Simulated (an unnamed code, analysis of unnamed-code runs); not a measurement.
# Core levels around H_O in LiLaO2 (P2_1/c)

Aim: core-level binding energies of the atoms next to H_O in LiLaO2 (P2_1/c), against far atoms. Model: a cell of 64 host atoms with 1 O taken out and 1 H put in, relaxed beforehand.

Method: plane-wave PAW DFT, PBEsol; single point of a charged defect supercell with a full core hole on one atom, in the unnamed code.

## 1. The structure

The cell holds 64 atoms: 16 Li, 16 La, 31 O and 1 H. Cell: a = 10.981 Å, b = 9.563 Å, c = 10.981 Å, α = 111.2°, β = 111.8°, γ = 111.1°. It derives from LiLaO2 (space group P2_1/c). Nearest the centre at fractional (0.417, 0.315, 0.529): H57 at 0.07 Å, Li1 at 1.99 Å, Li7 at 2.09 Å, La23 at 2.53 Å, La25 at 2.57 Å, La17 at 2.62 Å, Li12 at 2.92 Å, O40 at 2.96 Å. The cell carries charge +1.

The cell's shortest repeat is 9.6 Å.

## 2. A core hole on one atom

The cell is charged (+1), so each hole is a run of its own, at one more unit of charge.

Input file core.qp1.O_a/input.yaml:

```yaml
crystal:
  lattice:
    - [-7.10172383, 6.15869257, 5.67639954]
    - [4.55785073, -6.15869257, 5.72242795]
    - [7.10172383, 6.15869257, -5.67639954]
  atoms:
    - { symbol: Li, position: [0.33614795386, 0.33091601494, 0.34318076] }
    - { symbol: Li, position: [0.34903493523, 0.84550697494, 0.85778855062] }
    - { symbol: Li, position: [0.84010691129, 0.32724605553, 0.85241266609] }
    - { symbol: Li, position: [0.82924656776, 0.81399328838, 0.34541136865] }
    - { symbol: Li, position: [0.02542756995, 0.42841996537, 0.26385110813] }
    - { symbol: Li, position: [0.02412790564, 0.92651384454, 0.76406702355] }
    - { symbol: Li, position: [0.52433090236, 0.4313632747, 0.77261915817] }
    - { symbol: Li, position: [0.52493240003, 0.92720516048, 0.26162857954] }
    - { symbol: Li, position: [0.17156428814, 0.18462356116, 0.65439208822] }
    - { symbol: Li, position: [0.15589251592, 0.66537752083, 0.14931884877] }
    - { symbol: Li, position: [0.66179648913, 0.17127865732, 0.15243866988] }
    - { symbol: Li, position: [0.66933567614, 0.68275432453, 0.6561525254] }
    - { symbol: Li, position: [0.47694150686, 0.07594556925, 0.73853633648] }
    - { symbol: Li, position: [0.47685206351, 0.57396309166, 0.23930774978] }
    - { symbol: Li, position: [0.98890200593, 0.09149828282, 0.24272082597] }
    - { symbol: Li, position: [0.97583217824, 0.57391664139, 0.7382926548] }
    - { symbol: La, position: [0.31155264702, 0.50927200875, 0.62081032044] }
    - { symbol: La, position: [0.3121937537, 0.99735171999, 0.11657085956] }
    - { symbol: La, position: [0.80939142851, 0.49178486911, 0.1137163019] }
    - { symbol: La, position: [0.81520070168, 0.99614265128, 0.6145162753] }
    - { symbol: La, position: [0.11538431619, 0.25172276663, 0.06418450132] }
    - { symbol: La, position: [0.11526745978, 0.75252613506, 0.56738995665] }
    - { symbol: La, position: [0.62555286113, 0.24778038066, 0.57001380292] }
    - { symbol: La, position: [0.61824396691, 0.75406637447, 0.06840817262] }
    - { symbol: La, position: [0.17484851757, -0.01222415685, 0.37874489228] }
    - { symbol: La, position: [0.18846920333, 0.50535259375, 0.88839018386] }
    - { symbol: La, position: [0.68745909181, 0.00202141247, 0.88624958889] }
    - { symbol: La, position: [0.68518894358, 0.49892522419, 0.38669841401] }
    - { symbol: La, position: [0.38220853389, 0.24729531904, 0.93521240114] }
    - { symbol: La, position: [0.38408447918, 0.74827700527, 0.43478727537] }
    - { symbol: La, position: [0.88461796613, 0.24576170097, 0.43283719523] }
    - { symbol: La, position: [0.88159789593, 0.74502141011, 0.93459231033] }
    - { symbol: O, position: [0.12923940607, 0.05453689914, 0.16963102652] }
    - { symbol: O, position: [0.12565125225, 0.55162368999, 0.66402199989] }
    - { symbol: O, position: [0.62951177949, 0.05123804328, 0.6654625296] }
    - { symbol: O, position: [0.62567128069, 0.55072272383, 0.1652848895] }
    - { symbol: O, position: [0.11278749497, 0.19958585794, 0.82629380369] }
    - { symbol: O, position: [0.10980051021, 0.69447841858, 0.32365090529] }
    - { symbol: O, position: [0.61276515353, 0.19581159905, 0.32727624652] }
    - { symbol: O, position: [0.60730963431, 0.69007448209, 0.81819264661] }
    - { symbol: O, position: [0.37389710213, 0.44896426621, 0.83611953766] }
    - { symbol: O, position: [0.37340792577, 0.95598345212, 0.34214900928] }
    - { symbol: O, position: [0.87273268805, 0.44602593045, 0.33671674085] }
    - { symbol: O, position: [0.87368844784, 0.94638583909, 0.83641765206] }
    - { symbol: O, position: [0.38674661802, 0.301774744, 0.17697112258] }
    - { symbol: O, position: [0.38760425562, 0.80542982882, 0.67657210778] }
    - { symbol: O, position: [0.88673447483, 0.3018973449, 0.67453485365] }
    - { symbol: O, position: [0.88691133894, 0.79652576906, 0.17527170862] }
    - { symbol: O, position: [0.09140726086, 0.19122203942, 0.4720540502] }
    - { symbol: O, position: [0.08110252199, 0.68295288673, 0.97207118296] }
    - { symbol: O, position: [0.57990399593, 0.17943231809, 0.97092513065] }
    - { symbol: O, position: [0.58244389032, 0.68320914795, 0.47165615703] }
    - { symbol: O, position: [0.28723746476, 0.06789661552, 0.64599228143] }
    - { symbol: O, position: [0.28574845978, 0.56636410158, 0.14984725236] }
    - { symbol: O, position: [0.78783137398, 0.06348763779, 0.14805251135] }
    - { symbol: O, position: [0.78038371803, 0.55921140317, 0.6482780706] }
    - { symbol: H, position: [0.41736742701, 0.32015443044, 0.52560912107] }
    - { symbol: O, position: [0.41843784028, 0.81717574024, 0.02984247203] }
    - { symbol: O_a, position: [0.91723512024, 0.31518677569, 0.0302561348] }
    - { symbol: O, position: [0.91524964591, 0.81193567714, 0.52998871461] }
    - { symbol: O, position: [0.21578572974, 0.43612799785, 0.35506205021] }
    - { symbol: O, position: [0.21402696434, 0.93645192126, 0.85308285496] }
    - { symbol: O, position: [0.70852995465, 0.42951459532, 0.84885216595] }
    - { symbol: O, position: [0.71458642673, 0.93426756769, 0.35206089006] }
total_charge: 2
basis:
  ecutwfc: 420
  xc_grid: 2
hamiltonian:
  xc: pbesol
  pseudopotentials: { kind: paw, core_hole: { O_a: "1s" } }
kpoints:
  mp_grid: { grid: [1, 1, 1] }
magnetization:
  spin_polarized: true
  initial_magnetization: 0
  spin_locking: { lock_magnetization: hard }
scf:
  occupations: { method: fermi_dirac, width: 0.01 }
  max_iter: 80
output: {}
```

Run with:

```bash
$ dft run input.yaml --threads 4 --pin off --max-ram 7536MiB --backend cpu --events-out ev --progress --plain --runs-dir out
```

Numbers of over 12 decimals in the logs are rounded to 6 here.

Log:

```text
[... repeated set-up lines and file paths are left out, and long positions are rounded to six places ...]
Engine: dft, x86_64-unknown-linux-gnu
Pseudopotentials: kind: paw
Pseudopotential: Li, paw, valence charge 3, recommended cutoff 420 eV (normal), Li.paw
Pseudopotential: La, paw, valence charge 11, recommended cutoff 420 eV (normal), La.paw
Pseudopotential: O, paw, valence charge 6, recommended cutoff 420 eV (normal), O.paw
Pseudopotential: H, paw, valence charge 1, recommended cutoff 420 eV (normal), H.paw
Pseudopotential: O_a, paw, valence charge 7, recommended cutoff 420 eV (normal), O.paw, 1s core hole on 1 atom (core spin parallel to the valence's): core energy change +676.483770 eV an atom, in the total energy; [...]
Several datasets of one element share the cell: O, O_a
Functional definition: PBEsol
  exchange = pbesol_x
  correlation = pbesol_c
Crystal: 64 atoms, lattice volume = 819.245 Å³
Basis set: ecut = 420 eV, 16015 PW (Γ), exchange–correlation on 150×128×150 points (8 copies of the dense FFT grid, shifted against one another)
Bands: 269, of which v1, the nominal top of the filled ones, is band 205 counted from 1 (204 counted from 0)
Symmetry: 1 space group operations
Space group: P1 (ITA 1), of the structure as read, at distance tolerance 9.4e-5 Å
k-points: 1
Non-local potential: Li, projectors of the file, l = 0: 3, l = 1: 2, l = 2: 1
Non-local potential: La, projectors of the file, l = 0: 3, l = 1: 2, l = 2: 2, l = 3: 3
Non-local potential: O, projectors of the file, l = 0: 2, l = 1: 2, l = 2: 1
Non-local potential: H, projectors of the file, l = 0: 2, l = 1: 1
Non-local potential: O_a, projectors of the file, l = 0: 2, l = 1: 2, l = 2: 1
PAW form: soft (Blöchl's): semilocal exchange-correlation on the pseudo side does not see the compensation charge
PAW frozen core: La, regenerated for the run's functional, and the local potential with it (the file was generated under x = pbe(κ = 0.804, μ = 0.219515), c = pbe(β = 0.066725))
PAW frozen core: O, regenerated for the run's functional, and the local potential with it (the file was generated under x = pbe(κ = 0.804, μ = 0.219515), c = pbe(β = 0.066725))
PAW frozen core: O_a, regenerated for the run's functional, and the local potential with it (the file was generated under x = pbe(κ = 0.804, μ = 0.219515), c = pbe(β = 0.066725))
PAW one-centre angular grid: Li, 110 points (default); XC on 64 Gauss nodes
PAW one-centre angular grid: La, 590 points (default); XC on 64 Gauss nodes
PAW one-centre angular grid: O, 110 points (default); XC on 64 Gauss nodes
PAW one-centre angular grid: H, 110 points (default); XC on 64 Gauss nodes
PAW one-centre angular grid: O_a, 110 points (default); XC on its mesh's 2531 points in the sphere
Initial density: superposition of atomic densities (chi_scale 0.1, normalization cell, long waves kept (reshape's long-wave potential 0.17 eV rms))
Initial wavefunctions: pseudopotential atomic-orbital guess
Functional: x = pbesol(κ = 0.804, μ = 0.123457), c = pbesol(β = 0.046)
SCF iter   1: F=—  HF=-118833.000224 eV  |F-HF|=—  |Δ(HF+E_count)|=         —  Δρ=3.26e-2 (↑3.26e-2 ↓3.26e-2)  dr2=4.01e1  dr2_m=8.39e-8  M=0.000 μB ∫|m|=0.000 μB  β_m=0.30  ethr=3.10e-3  ⟨swp⟩=7.0  Hψ=2134  notcnv=0  defer=22
preconditioner: auto → Resta (q_TF=auto, 2.431 Å⁻¹)  ε∞=5.8  [insulator: Δε(μ)=2.652 eV  Ē_g=11.053 eV  σ=0.010 eV  W_gap=1.00  n_scr=194 (ndim 8)  ℏωp=24.1 eV  f_vac=0.000  D(μ)=0.00/eV (n_scr^D=0)  ε∞_Penn≈5.8]
spin=Collinear: Resta preconditioning applied to the charge; magnetization (m = ρ↑ − ρ↓) channel mixes plain (no charge-response kernel on spin).
SCF iter   2: F=—  HF=-118826.933441 eV  |F-HF|=—  |Δ(HF+E_count)|=    6.07e0  Δρ=1.63e-2 (↑1.55e-2 ↓1.63e-2)  dr2=1.22e1  dr2_m=7.49e-2  M=0.000 μB ∫|m|=0.301 μB  β_m=0.41  ethr=3.10e-3  ⟨swp⟩=5.0  Hψ=1033  notcnv=0  defer=114
SCF iter   3: F=—  HF=-118825.222171 eV  |F-HF|=—  |Δ(HF+E_count)|=    1.71e0  Δρ=9.00e-3 (↑9.00e-3 ↓8.97e-3)  dr2=4.07e0  dr2_m=1.65e-2  M=0.000 μB ∫|m|=0.295 μB  β_m=0.59  ethr=2.98e-3  ⟨swp⟩=7.0  Hψ=861  notcnv=0  defer=116
SCF iter   4: F=—  HF=-118824.570376 eV  |F-HF|=—  |Δ(HF+E_count)|=   6.52e-1  Δρ=2.04e-3 (↑2.04e-3 ↓1.99e-3)  dr2=1.87e-1  dr2_m=4.04e-4  M=0.000 μB ∫|m|=0.320 μB  β_m=0.75  ethr=9.93e-4  ⟨swp⟩=8.0  Hψ=1005  notcnv=0  defer=119
SCF iter   5: F=—  HF=-118824.602659 eV  |F-HF|=—  |Δ(HF+E_count)|=   3.23e-2  Δρ=1.63e-3 (↑1.43e-3 ↓1.63e-3)  dr2=5.59e-2  dr2_m=1.47e-4  M=0.000 μB ∫|m|=0.313 μB  β_m=0.67  ethr=4.55e-5  ⟨swp⟩=6.5  Hψ=1190  notcnv=0  defer=118
SCF iter   6: F=—  HF=-118824.596186 eV  |F-HF|=—  |Δ(HF+E_count)|=   6.47e-3  Δρ=3.57e-4 (↑3.53e-4 ↓3.57e-4)  dr2=4.01e-3  dr2_m=3.04e-5  M=0.000 μB ∫|m|=0.312 μB  β_m=0.80  ethr=1.36e-5  ⟨swp⟩=6.0  Hψ=808  notcnv=0  defer=117
SCF iter   7: F=—  HF=-118824.597836 eV  |F-HF|=—  |Δ(HF+E_count)|=   1.65e-3  Δρ=2.44e-4 (↑2.44e-4 ↓2.43e-4)  dr2=1.69e-3  dr2_m=9.79e-8  M=0.000 μB ∫|m|=0.310 μB  β_m=0.71  ethr=9.78e-7  ⟨swp⟩=4.0  Hψ=1046  notcnv=0  defer=116
SCF iter   8: F=—  HF=-118824.597633 eV  |F-HF|=—  |Δ(HF+E_count)|=   2.02e-4  Δρ=7.73e-5 (↑7.70e-5 ↓7.73e-5)  dr2=2.09e-4  dr2_m=1.03e-8  M=0.000 μB ∫|m|=0.310 μB  β_m=0.74  ethr=4.12e-7  ⟨swp⟩=2.0  Hψ=768  notcnv=0  defer=116
SCF iter   9: F=—  HF=-118824.597645 eV  |F-HF|=—  |Δ(HF+E_count)|=   1.14e-5  Δρ=1.82e-5 (↑1.82e-5 ↓1.72e-5)  dr2=1.41e-5  dr2_m=3.35e-8  M=0.000 μB ∫|m|=0.310 μB  β_m=0.87  ethr=5.09e-8  ⟨swp⟩=2.0  Hψ=689  notcnv=0  defer=116
SCF iter  10: F=—  HF=-118824.597965 eV  |F-HF|=—  |Δ(HF+E_count)|=   3.20e-4  Δρ=1.03e-5 (↑1.03e-5 ↓9.79e-6)  dr2=3.05e-6  dr2_m=9.53e-9  M=0.000 μB ∫|m|=0.310 μB  β_m=0.81  ethr=3.45e-9  ⟨swp⟩=2.0  Hψ=832  notcnv=0  defer=116
SCF iter  11: F=—  HF=-118824.597965 eV  |F-HF|=—  |Δ(HF+E_count)|=   1.05e-7  Δρ=6.56e-6 (↑6.56e-6 ↓6.44e-6)  dr2=1.22e-6  dr2_m=2.93e-9  M=0.000 μB ∫|m|=0.310 μB  β_m=0.69  ethr=7.44e-10  ⟨swp⟩=2.0  Hψ=765  notcnv=0  defer=116
SCF iter  12: F=—  HF=-118824.597965 eV  |F-HF|=—  |Δ(HF+E_count)|=   1.22e-7  Δρ=2.03e-6 (↑1.69e-6 ↓2.03e-6)  dr2=9.79e-8  dr2_m=1.03e-9  M=0.000 μB ∫|m|=0.310 μB  β_m=0.67  ethr=2.44e-11  ⟨swp⟩=2.0  Hψ=1322  notcnv=0
SCF iter  13: F=-118824.597965 eV  HF=-118824.597965 eV  |F-HF|=4.25e-9  |Δ(HF+E_count)|=   6.07e-9  Δρ=5.32e-7 (↑5.32e-7 ↓4.79e-7)  dr2=1.06e-8  dr2_m=6.60e-11  M=0.000 μB ∫|m|=0.310 μB  ethr=2.39e-11  ⟨swp⟩=3.0  Hψ=962  notcnv=0
SCF 1 converged in 13 iterations: F = -118824.597965 eV  dr2 = 1.06e-8
  greatest PAW one-centre occupation: 1.000 electrons in one spin orbital (limit 2), on the Li atom at site 11 (counted from 0), in its partial waves of l = 0
SCF converged after 13 iterations
Stability checked in part: among states of this total moment the steps that led to this state did not find it unstable. No probe was made; neither looks for a lower state of another moment (fixed_total_moment; see scf.lower_state_search)
Magnetization: 0.0000 μB (205.0000 up, 205.0000 down)
Absolute magnetization: 0.3114 μB (∫|ρ↑−ρ↓|, with the PAW one-centre terms)
Spin contamination: 0.0092 ħ² per cell (⟨S²⟩ above its minimum at these occupations)
Per-site moments (μB) at R_I (Å): [(3.273272951593302e-6, 0.794448), (2.4519007884867247e-6, 0.790808), (-0.00302527, 0.777327), [... 61 left out ...]
Free energy (F): -118824.597965 eV
Harris-Foulkes:  -118824.597965 eV  (|F-HF|=4.25e-9)
Internal energy: -118824.597965 eV  (E = F + TS)
E sigma→0 (E₀):  -118824.597965 eV
Fermi energy:    10.404991 (↑ 10.401942, ↓ 10.413729) eV
--- Per-component energies (eV) ---
  E_band       = -1330.087813
  E_kinetic    = 8915.004482
  E_local      = -16345.235021  (includes V_loc(G=0)·N_el)
  E_nonlocal   = 2549.503070
  E_hartree    = 5718.271325
  E_xc         = -4683.247116
  E_vxc        = -5529.858284  (∫ρ·V_xc dr)
  E_paw        = -90255.295355  (= ΣΔE_a)
  E_vpaw       = -2356.120792  (= ΣTr[D̂ρ^β])
  E_aug_tail   = 0.075328  (compensation charges beyond the density's cutoff)
  E_ewald      = -25403.929237
  E_core_change = 680.254559  (= ΣΔE_core)
  E_smearing   = -0.000000  (= −TS)
  E_closure    = 0.000000  (closes the sum)
  E_deformation_potential = 41.061434  (in the stress; not in F)
  Σ components = -118824.597965   (vs F -118824.597965, Δ=0.00e0)
```

The job ended after 22 s (4 threads of Intel Xeon Platinum 8375C at 2.90GHz (Ice Lake), shared host; peak memory 1.7 GiB).

## 3. The other atoms

The same input with the label on another atom. Differences of total energies between atoms of one element are shifts of the binding energy; the hole's own image term cancels, but its interaction with the images of the charged defect depends on where it sits, and is left in.

| atom | shell | distance (Å) | shift from the farthest atom (eV) | time |
| --- | --- | --- | --- | --- |
| La23 | 3d | 2.53 | +0.09 | 35 s |
| La17 | 3d | 2.62 | +0.07 | 48 s |
| La20 | 3d | 5.87 | +0.00 | 38 s |
| O40 | 1s | 2.96 | +0.08 | 18 s |
| O42 | 1s | 3.04 | +0.06 | 18 s |
| O33 | 1s | 3.12 | +0.04 | 21 s |
| O59 | 1s | 6.15 | +0.00 | 22 s |

## 4. Summary of results

| Property | Result |
| --- | --- |
| shift of La 3d on La23, 2.5 Å from the centre | +0.09 eV |
| shift of O 1s on O40, 3.0 Å from the centre | +0.08 eV |
| shift of La 3d on La17, 2.6 Å from the centre | +0.07 eV |
| shift of O 1s on O42, 3.0 Å from the centre | +0.06 eV |

**Reading.** The largest shift is +0.09 eV, on La23: the images of the charged defect can move it by tenths of an eV, so its size isn't settled. Total-energy differences hold the final-state screening. The far atom is only some ångströms off, so it stands for the bulk roughly; holes see their images. Keep in mind: sampling at the zone centre alone can move energies of charged and open-shell states by tenths of an eV or more in cells of this size; PBEsol makes the gap too small and tends to spread out bound carriers; spin–orbit coupling, which can matter with heavy atoms, is left out.

[Logs are printed without paths, hosts, clocks, repeated set-up lines and the standing remarks that a program may print on its own settings, such as how far it seeks lower states.]

[Hosts, paths, dates, database ids (printed as entryN), source tags and the programs' standing remarks are cut or masked in the printed files.]

[For some hosts the program warned that the k-mesh of the response run may be too coarse for force constants and the static dielectric constant; such warnings are not shown here.]
